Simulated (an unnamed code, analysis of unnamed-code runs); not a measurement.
# V_C (C site 1) (0) in a 256-atom cell of SiC (P6_3mc)

One charge state (0) of a vacancy in SiC (P6_3mc), run in a cell of 256 host atoms with 1 C taken out.

Method: plane-wave PAW DFT, PBE; relaxation and single points of a defect supercell, in the unnamed code.

### 1. Starting point

The cell holds 255 atoms: 128 Si and 127 C. Its edges and angles: a = 12.377 Å, b = 12.377 Å, c = 20.258 Å, α = 90.0°, β = 90.0°, γ = 120.0°. It derives from SiC (space group P6_3mc). Nearest the centre at fractional (0.667, 0.583, 0.469): Si227 at 1.89 Å, Si243 at 1.89 Å, Si164 at 1.89 Å, Si163 at 1.90 Å, C236 at 3.09 Å, C252 at 3.09 Å, C172 at 3.09 Å, C231 at 3.09 Å.

Screening for the image-charge correction: ε∞ = (7.02, 7.02, 7.32), ε0 = (10.34, 10.34, 11.03), computed on the host (DFPT, PBE).

The cell's shortest repeat is 12.4 Å.

### 2. Relaxation, PBE

Random displacements of about 0.05 Å break the site symmetry at the start, so that the relaxation can reach a distorted minimum if there is one. Forces are taken at the zone centre alone.

Contents of q0.relax_smeared/input.yaml:

```yaml
crystal:
  lattice:
    - [12.3765506, 1.2e-07, 0.0]
    - [-6.1882754, 10.71840718, 0.0]
    - [0.0, 0.0, 20.25839742]
  atoms:
    - { symbol: Si, position: [0.0, 0.0, 0.24992429] }
    - { symbol: Si, position: [0.08333333, 0.16666667, 0.1249519] }
[... 1 atom line left out ...]
    - { symbol: Si, position: [0.0, 0.0, 0.49992429] }
[... 31 atom lines left out ...]
    - { symbol: Si, position: [0.0, 0.5, 0.49992429] }
[... 15 atom lines left out ...]
    - { symbol: Si, position: [0.0, 0.75, 0.49992429] }
[... 1 atom line left out ...]
    - { symbol: C, position: [0.0, 0.75, 0.34365169] }
[... 6 atom lines left out ...]
    - { symbol: C, position: [0.0, 0.75, 0.59365169] }
[... 21 atom lines left out ...]
    - { symbol: Si, position: [0.41666667, 0.33333333, 0.3749519] }
    - { symbol: Si, position: [0.25, 0.25, 0.49992429] }
[... 3 atom lines left out ...]
    - { symbol: C, position: [0.41666667, 0.33333333, 0.46897211] }
[... 1 atom line left out ...]
    - { symbol: Si, position: [0.33333333, 0.41666667, 0.6249519] }
[... 8 atom lines left out ...]
    - { symbol: Si, position: [0.41666667, 0.58333333, 0.3749519] }
    - { symbol: Si, position: [0.25, 0.5, 0.49992429] }
[... 3 atom lines left out ...]
    - { symbol: C, position: [0.41666667, 0.58333333, 0.46897211] }
[... 42 atom lines left out ...]
    - { symbol: Si, position: [0.66666667, 0.33333333, 0.3749519] }
    - { symbol: Si, position: [0.5, 0.25, 0.49992429] }
[... 1 atom line left out ...]
    - { symbol: C, position: [0.5, 0.25, 0.34365169] }
[... 1 atom line left out ...]
    - { symbol: C, position: [0.66666667, 0.33333333, 0.46897211] }
[... 1 atom line left out ...]
    - { symbol: Si, position: [0.58333333, 0.41666667, 0.6249519] }
[... 2 atom lines left out ...]
    - { symbol: C, position: [0.5, 0.25, 0.59365169] }
[... 5 atom lines left out ...]
    - { symbol: Si, position: [0.66666667, 0.58333333, 0.3749519] }
    - { symbol: Si, position: [0.5, 0.5, 0.49992429] }
[... 1 atom line left out ...]
    - { symbol: C, position: [0.5, 0.5, 0.34365169] }
[... 2 atom lines left out ...]
    - { symbol: Si, position: [0.58333333, 0.66666667, 0.6249519] }
[... 2 atom lines left out ...]
    - { symbol: C, position: [0.5, 0.5, 0.59365169] }
[... 5 atom lines left out ...]
    - { symbol: Si, position: [0.66666667, 0.83333333, 0.3749519] }
    - { symbol: Si, position: [0.5, 0.75, 0.49992429] }
[... 1 atom line left out ...]
    - { symbol: C, position: [0.5, 0.75, 0.34365169] }
[... 1 atom line left out ...]
    - { symbol: C, position: [0.66666667, 0.83333333, 0.46897211] }
[... 4 atom lines left out ...]
    - { symbol: C, position: [0.5, 0.75, 0.59365169] }
[... 6 atom lines left out ...]
    - { symbol: Si, position: [0.75, 0.0, 0.49992429] }
[... 15 atom lines left out ...]
    - { symbol: Si, position: [0.75, 0.25, 0.49992429] }
[... 5 atom lines left out ...]
    - { symbol: Si, position: [0.83333333, 0.41666667, 0.6249519] }
[... 6 atom lines left out ...]
    - { symbol: Si, position: [0.75, 0.5, 0.24992429] }
[... 1 atom line left out ...]
    - { symbol: Si, position: [0.91666667, 0.58333333, 0.3749519] }
    - { symbol: Si, position: [0.75, 0.5, 0.49992429] }
[... 1 atom line left out ...]
    - { symbol: C, position: [0.75, 0.5, 0.34365169] }
[... 1 atom line left out ...]
    - { symbol: C, position: [0.91666667, 0.58333333, 0.46897211] }
[... 1 atom line left out ...]
    - { symbol: Si, position: [0.83333333, 0.66666667, 0.6249519] }
[... 2 atom lines left out ...]
    - { symbol: C, position: [0.75, 0.5, 0.59365169] }
[... 3 atom lines left out ...]
    - { symbol: Si, position: [0.75, 0.75, 0.24992429] }
[... 1 atom line left out ...]
    - { symbol: Si, position: [0.91666667, 0.83333333, 0.3749519] }
    - { symbol: Si, position: [0.75, 0.75, 0.49992429] }
[... 1 atom line left out ...]
    - { symbol: C, position: [0.75, 0.75, 0.34365169] }
[... 1 atom line left out ...]
    - { symbol: C, position: [0.91666667, 0.83333333, 0.46897211] }
[... 1 atom line left out ...]
    - { symbol: Si, position: [0.83333333, 0.91666667, 0.6249519] }
[... 2 atom lines left out ...]
    - { symbol: C, position: [0.75, 0.75, 0.59365169] }
[... 2 atom lines left out ...]
    - { symbol: C, position: [0.91666667, 0.83333333, 0.96897211] }
  host:
    repeats: [4, 4, 2]
    atoms:
      - { symbol: Si, position: [0.0, 0.0, 0.49984858] }
      - { symbol: Si, position: [0.33333333, 0.66666667, 0.24990381] }
      # ... 6 more atoms of the perfect host
basis:
  ecutwfc: 420
  xc_grid: 2
hamiltonian:
  xc: pbe
kpoints:
  mp_grid: { grid: [1, 1, 1] }
scf:
  occupations: { method: fermi_dirac, width: 0.01 }
  max_iter: 100
output:
  forces: true
  charged_corrections:
    epsilon: [7.02, 7.02, 7.32]
    static_epsilon: [10.34, 10.34, 11.03]
    defect_position: [0.666667, 0.583333, 0.468972]
relax:
  f_tol: 0.01
  max_steps: 80
  random_displacement: { amplitude: 0.05, seed: 8810 }
checkpoint:
  write: "../q0.relax_smeared.run"
  compress: false
  write_wavefunctions: true
  write_every: 100000
```

Command:

```
> dft run input.yaml --threads 12 --pin off --max-ram 56524MiB --backend cuda --events-out ev --progress --plain --runs-dir out
```

Numbers of over 12 decimals in the logs are rounded to 6 here.

The log of the run:

```text
[... repeated set-up lines and file paths are left out, and long positions are rounded to six places ...]
Engine: dft, aarch64-unknown-linux-gnu
Pseudopotentials: kind: paw
Pseudopotential: Si, paw, valence charge 4, recommended cutoff 420 eV (normal), Si.paw
Pseudopotential: C, paw, valence charge 4, recommended cutoff 420 eV (normal), C.paw
Functional definition: PBE
  parameter kappa = 0.804
  parameter beta = 0.066725
  exchange = pbe_x(kappa = kappa, mu = beta*pi^2/3)
  correlation = pbe_c(beta = beta)
[...]
Crystal: 255 atoms, lattice volume = 2687.416 Å³
Basis set: ecut = 420 eV, 52633 PW (Γ), exchange–correlation on 180×180×288 points (8 copies of the dense FFT grid, shifted against one another)
Bands: 765, of which v1, the nominal top of the filled ones, is band 510 counted from 1 (509 counted from 0)
Symmetry: 1 space group operations
k-points: 1
Non-local potential: Si, projectors of the file, l = 0: 2, l = 1: 2, l = 2: 2
Non-local potential: C, projectors of the file, l = 0: 2, l = 1: 2, l = 2: 1
PAW form: soft (Blöchl's): semilocal exchange-correlation on the pseudo side does not see the compensation charge
PAW one-centre angular grid: Si, 110 points (default); XC on 64 Gauss nodes
PAW one-centre angular grid: C, 110 points (default); XC on 64 Gauss nodes
Initial density: superposition of atomic densities (neutral atoms: chi_scale 0, normalization atom), corrected by the library's trained network
Initial wavefunctions: pseudopotential atomic-orbital guess
[...]
Functional: x = pbe(κ = 0.804, μ = 0.219515), c = pbe(β = 0.066725)
SCF iter   1: F=—  HF=-113285.170373 eV  |F-HF|=—  |Δ(HF+E_count)|=         —  Δρ=4.24e-3  dr2=1.13e0  ethr=1.77e-3  ⟨swp⟩=6.0  Hψ=3575  notcnv=0  defer=110
preconditioner: auto → Resta (q_TF=auto, 2.322 Å⁻¹)  ε∞=4.8  [insulator: Δε(μ)=0.323 eV  Ē_g=11.728 eV  σ=0.010 eV  W_gap=1.00  n_scr=572 (ndim 8)  ℏωp=22.9 eV  f_vac=0.000  D(μ)=0.00/eV (n_scr^D=0)  ε∞_Penn≈4.8]
SCF iter   2: F=—  HF=-113285.014994 eV  |F-HF|=—  |Δ(HF+E_count)|=   1.55e-1  Δρ=2.23e-3  dr2=3.35e-1  ethr=1.11e-4  ⟨swp⟩=3.0  Hψ=889  notcnv=0  defer=243
[...]
SCF iter  10: F=-113284.962357 eV  HF=-113284.962357 eV  |F-HF|=2.76e-7  |Δ(HF+E_count)|=   1.17e-7  Δρ=2.48e-6  dr2=3.81e-7  ethr=2.45e-10  ⟨swp⟩=3.0  Hψ=1753  notcnv=0
SCF 1 converged in 10 iterations: F = -113284.962357 eV  dr2 = 3.81e-7
  greatest PAW one-centre occupation: 0.648 electrons in one spin orbital (limit 2), on the C atom at site 39 (counted from 0), in its partial waves of l = 0
relax step   1: F+E_penalty+E_count = -113284.96235689 eV  Δ(F+E_penalty+E_count) = +0.000e0 eV  max|allowed force component| = 2.144e0 eV/Å  Δτ_max = 0.0000 Å  (10 SCF iters, dr2 threshold 2.50e-6 eV, accepted)
[... the SCF cycles and remarks between the steps are left out from here to the last step ...]
relax step   2: F+E_penalty+E_count = -113291.02447575 eV  Δ(F+E_penalty+E_count) = -6.062e0 eV  max|allowed force component| = 1.147e0 eV/Å  Δτ_max = 0.1064 Å  (6 SCF iters, dr2 threshold 1.00e-4 eV, accepted)
relax step   3: F+E_penalty+E_count = -113293.20102285 eV  Δ(F+E_penalty+E_count) = -2.177e0 eV  max|allowed force component| = 3.183e-1 eV/Å  Δτ_max = 0.0805 Å  (6 SCF iters, dr2 threshold 8.22e-5 eV, accepted)
relax step   4: F+E_penalty+E_count = -113293.26140360 eV  Δ(F+E_penalty+E_count) = -6.038e-2 eV  max|allowed force component| = 3.618e-1 eV/Å  Δτ_max = 0.0431 Å  (6 SCF iters, dr2 threshold 7.80e-6 eV, accepted)
relax step   5: F+E_penalty+E_count = -113293.31365343 eV  Δ(F+E_penalty+E_count) = -5.225e-2 eV  max|allowed force component| = 3.488e-1 eV/Å  Δτ_max = 0.1064 Å  (6 SCF iters, dr2 threshold 1.01e-5 eV, accepted)
relax step   6: F+E_penalty+E_count = -113293.34730750 eV  Δ(F+E_penalty+E_count) = -3.365e-2 eV  max|allowed force component| = 1.721e-1 eV/Å  Δτ_max = 0.0230 Å  (6 SCF iters, dr2 threshold 1.00e-4 eV, accepted)
relax step   7: F+E_penalty+E_count = -113293.35900414 eV  Δ(F+E_penalty+E_count) = -1.170e-2 eV  max|allowed force component| = 4.713e-2 eV/Å  Δτ_max = 0.0257 Å  (6 SCF iters, dr2 threshold 7.20e-6 eV, accepted)
relax step   8: F+E_penalty+E_count = -113293.35988050 eV  Δ(F+E_penalty+E_count) = -8.764e-4 eV  max|allowed force component| = 2.709e-2 eV/Å  Δτ_max = 0.0062 Å  (6 SCF iters, dr2 threshold 1.67e-7 eV, accepted)
relax step   9: F+E_penalty+E_count = -113293.35946283 eV  Δ(F+E_penalty+E_count) = +4.177e-4 eV  max|allowed force component| = 4.319e-2 eV/Å  Δτ_max = 0.0125 Å  (6 SCF iters, rejected (line search))
[...]
SCF 10 converged in 6 iterations: F = -113293.360191 eV  dr2 = 9.55e-10
relax step  10: F+E_penalty+E_count = -113293.36019087 eV  Δ(F+E_penalty+E_count) = -3.104e-4 eV  max|allowed force component| = 5.280e-3 eV/Å  Δτ_max = 0.0061 Å  (6 SCF iters, accepted)
[...]
SCF converged after 6 iterations
[...]
- { symbol: C, position: [0.834606, 0.165150, 0.218967] }
    - { symbol: C, position: [0.916022, 0.082998, 0.469396] }
    - { symbol: Si, position: [0.749619, 0.001424, 0.750410] }
    - { symbol: Si, position: [0.832810, 0.168384, 0.625025] }
    - { symbol: Si, position: [0.916619, 0.083843, 0.875187] }
    - { symbol: Si, position: [0.750282, -4.6128259158204495e-5, 1.000083] }
    - { symbol: C, position: [0.749445, 0.001633, 0.594212] }
    - { symbol: C, position: [0.749831, 0.000775, 0.844072] }
    - { symbol: C, position: [0.832876, 0.168033, 0.719099] }
    - { symbol: C, position: [0.916922, 0.083403, 0.969279] }
    - { symbol: Si, position: [0.751527, 0.248701, 0.249214] }
    - { symbol: Si, position: [0.834640, 0.415722, 0.124116] }
    - { symbol: Si, position: [0.918084, 0.332277, 0.374543] }
    - { symbol: Si, position: [0.750723, 0.250719, 0.499465] }
    - { symbol: C, position: [0.750607, 0.249118, 0.093384] }
    - { symbol: C, position: [0.751718, 0.247438, 0.342960] }
    - { symbol: C, position: [0.835643, 0.414721, 0.217480] }
    - { symbol: C, position: [0.917234, 0.333133, 0.468744] }
    - { symbol: Si, position: [0.749513, 0.251534, 0.749412] }
    - { symbol: Si, position: [0.831177, 0.419187, 0.622509] }
    - { symbol: Si, position: [0.916532, 0.333835, 0.874828] }
    - { symbol: Si, position: [0.750283, 0.249838, 0.999753] }
    - { symbol: C, position: [0.749256, 0.251576, 0.593157] }
    - { symbol: C, position: [0.749940, 0.250924, 0.843412] }
    - { symbol: C, position: [0.831968, 0.418394, 0.717543] }
    - { symbol: C, position: [0.916978, 0.333386, 0.968969] }
    - { symbol: Si, position: [0.752472, 0.497887, 0.247722] }
    - { symbol: Si, position: [0.834085, 0.666315, 0.124832] }
    - { symbol: Si, position: [0.919972, 0.582050, 0.372936] }
    - { symbol: Si, position: [0.748215, 0.502155, 0.490586] }
    - { symbol: C, position: [0.750856, 0.499509, 0.093630] }
    - { symbol: C, position: [0.755399, 0.494961, 0.339496] }
    - { symbol: C, position: [0.834341, 0.665615, 0.218814] }
    - { symbol: C, position: [0.918172, 0.583711, 0.467036] }
    - { symbol: Si, position: [0.749272, 0.501089, 0.749858] }
    - { symbol: Si, position: [0.831694, 0.668014, 0.624479] }
    - { symbol: Si, position: [0.916451, 0.583787, 0.874907] }
    - { symbol: Si, position: [0.750367, 0.499997, 0.999878] }
    - { symbol: C, position: [0.746519, 0.503851, 0.588544] }
    - { symbol: C, position: [0.749784, 0.500581, 0.843694] }
    - { symbol: C, position: [0.832379, 0.667259, 0.718845] }
    - { symbol: C, position: [0.916999, 0.583441, 0.969022] }
    - { symbol: Si, position: [0.750263, 0.747385, 0.250965] }
    - { symbol: Si, position: [0.833838, 0.915812, 0.125448] }
    - { symbol: Si, position: [0.915445, 0.830553, 0.376148] }
    - { symbol: Si, position: [0.733519, 0.742958, 0.505039] }
    - { symbol: C, position: [0.750524, 0.749545, 0.093880] }
    - { symbol: C, position: [0.749837, 0.745608, 0.345682] }
    - { symbol: C, position: [0.833869, 0.914835, 0.219863] }
    - { symbol: C, position: [0.907145, 0.825773, 0.470324] }
    - { symbol: Si, position: [0.749635, 0.751240, 0.750320] }
    - { symbol: Si, position: [0.833111, 0.919128, 0.626304] }
    - { symbol: Si, position: [0.916630, 0.833839, 0.875215] }
    - { symbol: Si, position: [0.750267, 0.750016, 1.000094] }
    - { symbol: C, position: [0.748635, 0.753130, 0.597353] }
    - { symbol: C, position: [0.749994, 0.750649, 0.844069] }
    - { symbol: C, position: [0.833215, 0.918577, 0.720121] }
    - { symbol: C, position: [0.916939, 0.833459, 0.969309] }
```

Wall time 20 s (1 × NVIDIA GB200 with 12 threads of Arm Neoverse V2, shared host); peak memory 2.4 GiB; 48 s of CPU time.

Relaxation path:

```csv
step,energy less that of the first step (eV),largest force component (eV/Å)
1,0.0000,2.1439
5,-8.3513,0.3488
9,-8.3971,0.0432
10,-8.3978,0.0053
```

Relaxation step 9 was tried and not accepted.

The atoms that moved most (Å, from the sites as typed, ahead of the random displacement, the mean shift of all atoms taken out):

```csv
atom,dx,dy,dz,length
Si243,-0.161,-0.078,0.100,0.205
Si164,-0.013,0.178,0.100,0.205
Si227,-0.036,0.021,-0.193,0.197
Si163,0.159,-0.092,0.022,0.185
C229,0.097,-0.056,-0.088,0.143
C236,-0.067,0.039,-0.107,0.132
C88,0.036,0.104,0.024,0.112
C247,-0.072,-0.083,0.024,0.112
```

The largest force component ends at 0.0053 eV/Å, within the tolerance of 0.01 eV/Å. The energy fell by 8.40 eV, counted from the randomly displaced start.

Neighbours of the ideal centre at the end:

```csv
atom,distance (Å)
Si227,1.798
Si164,1.864
Si243,1.867
Si163,1.888
C236,2.964
C88,2.984
C247,2.989
C166,3.042
C245,3.044
```

### 3. Levels and charges at this geometry

Defect states can disperse in a cell of this size, so the energy is taken again at a 2×2×2 shifted mesh, on the relaxed structure. This run also reports how far each state near the gap is spread.

The sampling is now a 2×2×2 shifted mesh.

Contents of q0.point/input.yaml:

```yaml
crystal:
  checkpoint: "../q0.relax_smeared.run"
  host: checkpoint
basis:
  ecutwfc: 420
  xc_grid: 2
hamiltonian:
  xc: pbe
kpoints:
  mp_grid: { grid: [2, 2, 2], shift: [0.5, 0.5, 0.5] }
scf:
  occupations: { method: fermi_dirac, width: 0.01 }
  max_iter: 100
output:
  forces: true
  eigenvalues: true
  charged_corrections:
    epsilon: [7.02, 7.02, 7.32]
    static_epsilon: [10.34, 10.34, 11.03]
    defect_position: [0.666667, 0.583333, 0.468972]
  eigenstates: { localisation: true }
  populations: true
  band_densities: [{ bands: [v1, v1] }, { bands: [c1, c1] }]
  write_density: true
  write_potential: true
  volumetric_format: npy
  elf: true
checkpoint:
  read: "../q0.relax_smeared.run"
  write: "../q0.point.run"
  compress: false
  write_wavefunctions: false
  write_every: 100000
```

The log of the run:

```text
Warning: at least one further symmetry operation maps every atom of the structure, as the run holds it, onto an atom to within 2.71e-5 (fractional), and is not used: no operation is sought that the at [...]
crystal.checkpoint: the structure is that of <dir>, a `relax` run, at its step 10: its result, under pbe at a charge of 0 e; 255 atoms read, 0 with a starting moment; crystal.structure_sha256 for this [...]
[...]
Crystal: 255 atoms, lattice volume = 2687.416 Å³
Basis set: ecut = 420 eV, 52633 PW (Γ), exchange–correlation on 180×180×288 points (8 copies of the dense FFT grid, shifted against one another)
[...]
SCF iter   2: F=—  HF=-113301.336997 eV  |F-HF|=—  |Δ(HF+E_count)|=   3.84e-2  Δρ=1.13e-3  dr2=3.57e-2  ethr=1.69e-5  ⟨swp⟩=3.0  Hψ=5259  notcnv=0  defer=331
[...]
SCF iter   4: F=—  HF=-113301.330623 eV  |F-HF|=—  |Δ(HF+E_count)|=   3.35e-3  Δρ=3.06e-5  dr2=2.36e-5  ethr=1.39e-7  ⟨swp⟩=3.0  Hψ=4100  notcnv=0  defer=986
[...]
SCF 1 converged in 6 iterations: F = -113301.331411 eV  dr2 = 7.01e-8
[...]
SCF converged after 6 iterations
[...]
spilling = 0.009705 (of n_electrons = 1020.000000)
--- Band densities, each state counted as filled ---
[...]
```

Run time: 23 s. Hardware: 1 × NVIDIA GB200 with 12 threads; peak memory 7.6 GiB; 3 min of CPU time.

Reading the cycles: dr2 is the Hartree energy of the density residual (eV), the measure of convergence; HF is the Harris–Foulkes estimate of the energy, which meets the free energy F at convergence.

Under PBE at a 2×2×2 shifted mesh the largest force component on this structure is 0.13 eV/Å, so it isn't at rest in these settings.

States next to the filling edge at the first k-point, on the run's own zero (eigenstates.tsv). The participation number counts the atoms that a state is spread over, of 255; bands count from 0.

```csv
spin,band,energy (eV),occupation,participation,largest share on,share
both,504,8.938,2.00,160.8,C175,0.02
both,505,8.973,2.00,161.9,C198,0.01
both,506,9.001,2.00,168.5,C8,0.01
both,507,9.091,2.00,178.7,C8,0.01
both,508,9.123,2.00,177.3,C78,0.01
both,509,10.408,2.00,14.2,Si163,0.14
both,510,11.457,0.00,13.1,Si164,0.17
both,511,11.507,0.00,14.7,Si227,0.19
both,512,12.104,0.00,231.7,Si163,0.01
both,513,12.126,0.00,235.0,Si163,0.01
both,514,12.242,0.00,241.9,Si243,0.01
```

Under PBE at the first k-point of a 2×2×2 shifted mesh, the highest filled state is spread over 14 of 255 atoms, and the lowest empty one, 1.05 eV above it, is spread over 13 of 255 atoms.

### 4. Outcome

```yaml
charge: 0
total_moment: none, the run has no spin polarisation
energy_gained_in_the_first_finished_relaxation_of_this_state_as_set_up: 8.40 eV, from the randomly displaced start
largest_displacement_from_the_ideal_sites: 0.20 Å
atoms_nearest_to_the_centre: Si 1.80, Si 1.86, Si 1.87, Si 1.89, C 2.96, C 2.98, C 2.99, C 3.04, C 3.04 Å
highest_filled_state_at_the_first_k_point: spread over 14 of 255 atoms
lowest_empty_state_at_the_first_k_point: 1.05 eV above it, spread over 13 of 255 atoms
```

**Reading.** At charge 0 the cell relaxes by 8.40 eV from its start (a figure that depends in part on that start) in its first finished relaxation; after the last one (PBE) atoms stand up to 0.20 Å from the ideal sites; at the first k-point the highest filled state is spread over 14 of 255 atoms and the lowest empty one lies 1.05 eV above it. place-levels (PBE) holds charge 0 at 0 μB (lowest) and 2 μB (0.28 eV over the lowest), and puts (0/−1) at 2.08 eV above the valence top, with a gap of 2.23 eV. The energy fell by 8.398 eV from the randomly displaced start; against the sites as typed, Si243 ends farthest off, by 0.20 Å, once the mean shift is taken out. Limits: PBE makes the gap too small and tends to spread out bound carriers; force components of up to 0.13 eV/Å remain in a run at the final settings.

[Logs are printed without paths, hosts, clocks, repeated set-up lines and the standing remarks that a program may print on its own settings, such as how far it seeks lower states.]

[Hosts, paths, dates, database ids (printed as entryN), source tags and the programs' standing remarks are cut or masked in the printed files.]

[A defect's name tells the site on which it was built; relaxed atoms can leave that site.]

[For some hosts the program warned that the k-mesh of the response run may be too coarse for force constants and the static dielectric constant; such warnings are not shown here.]
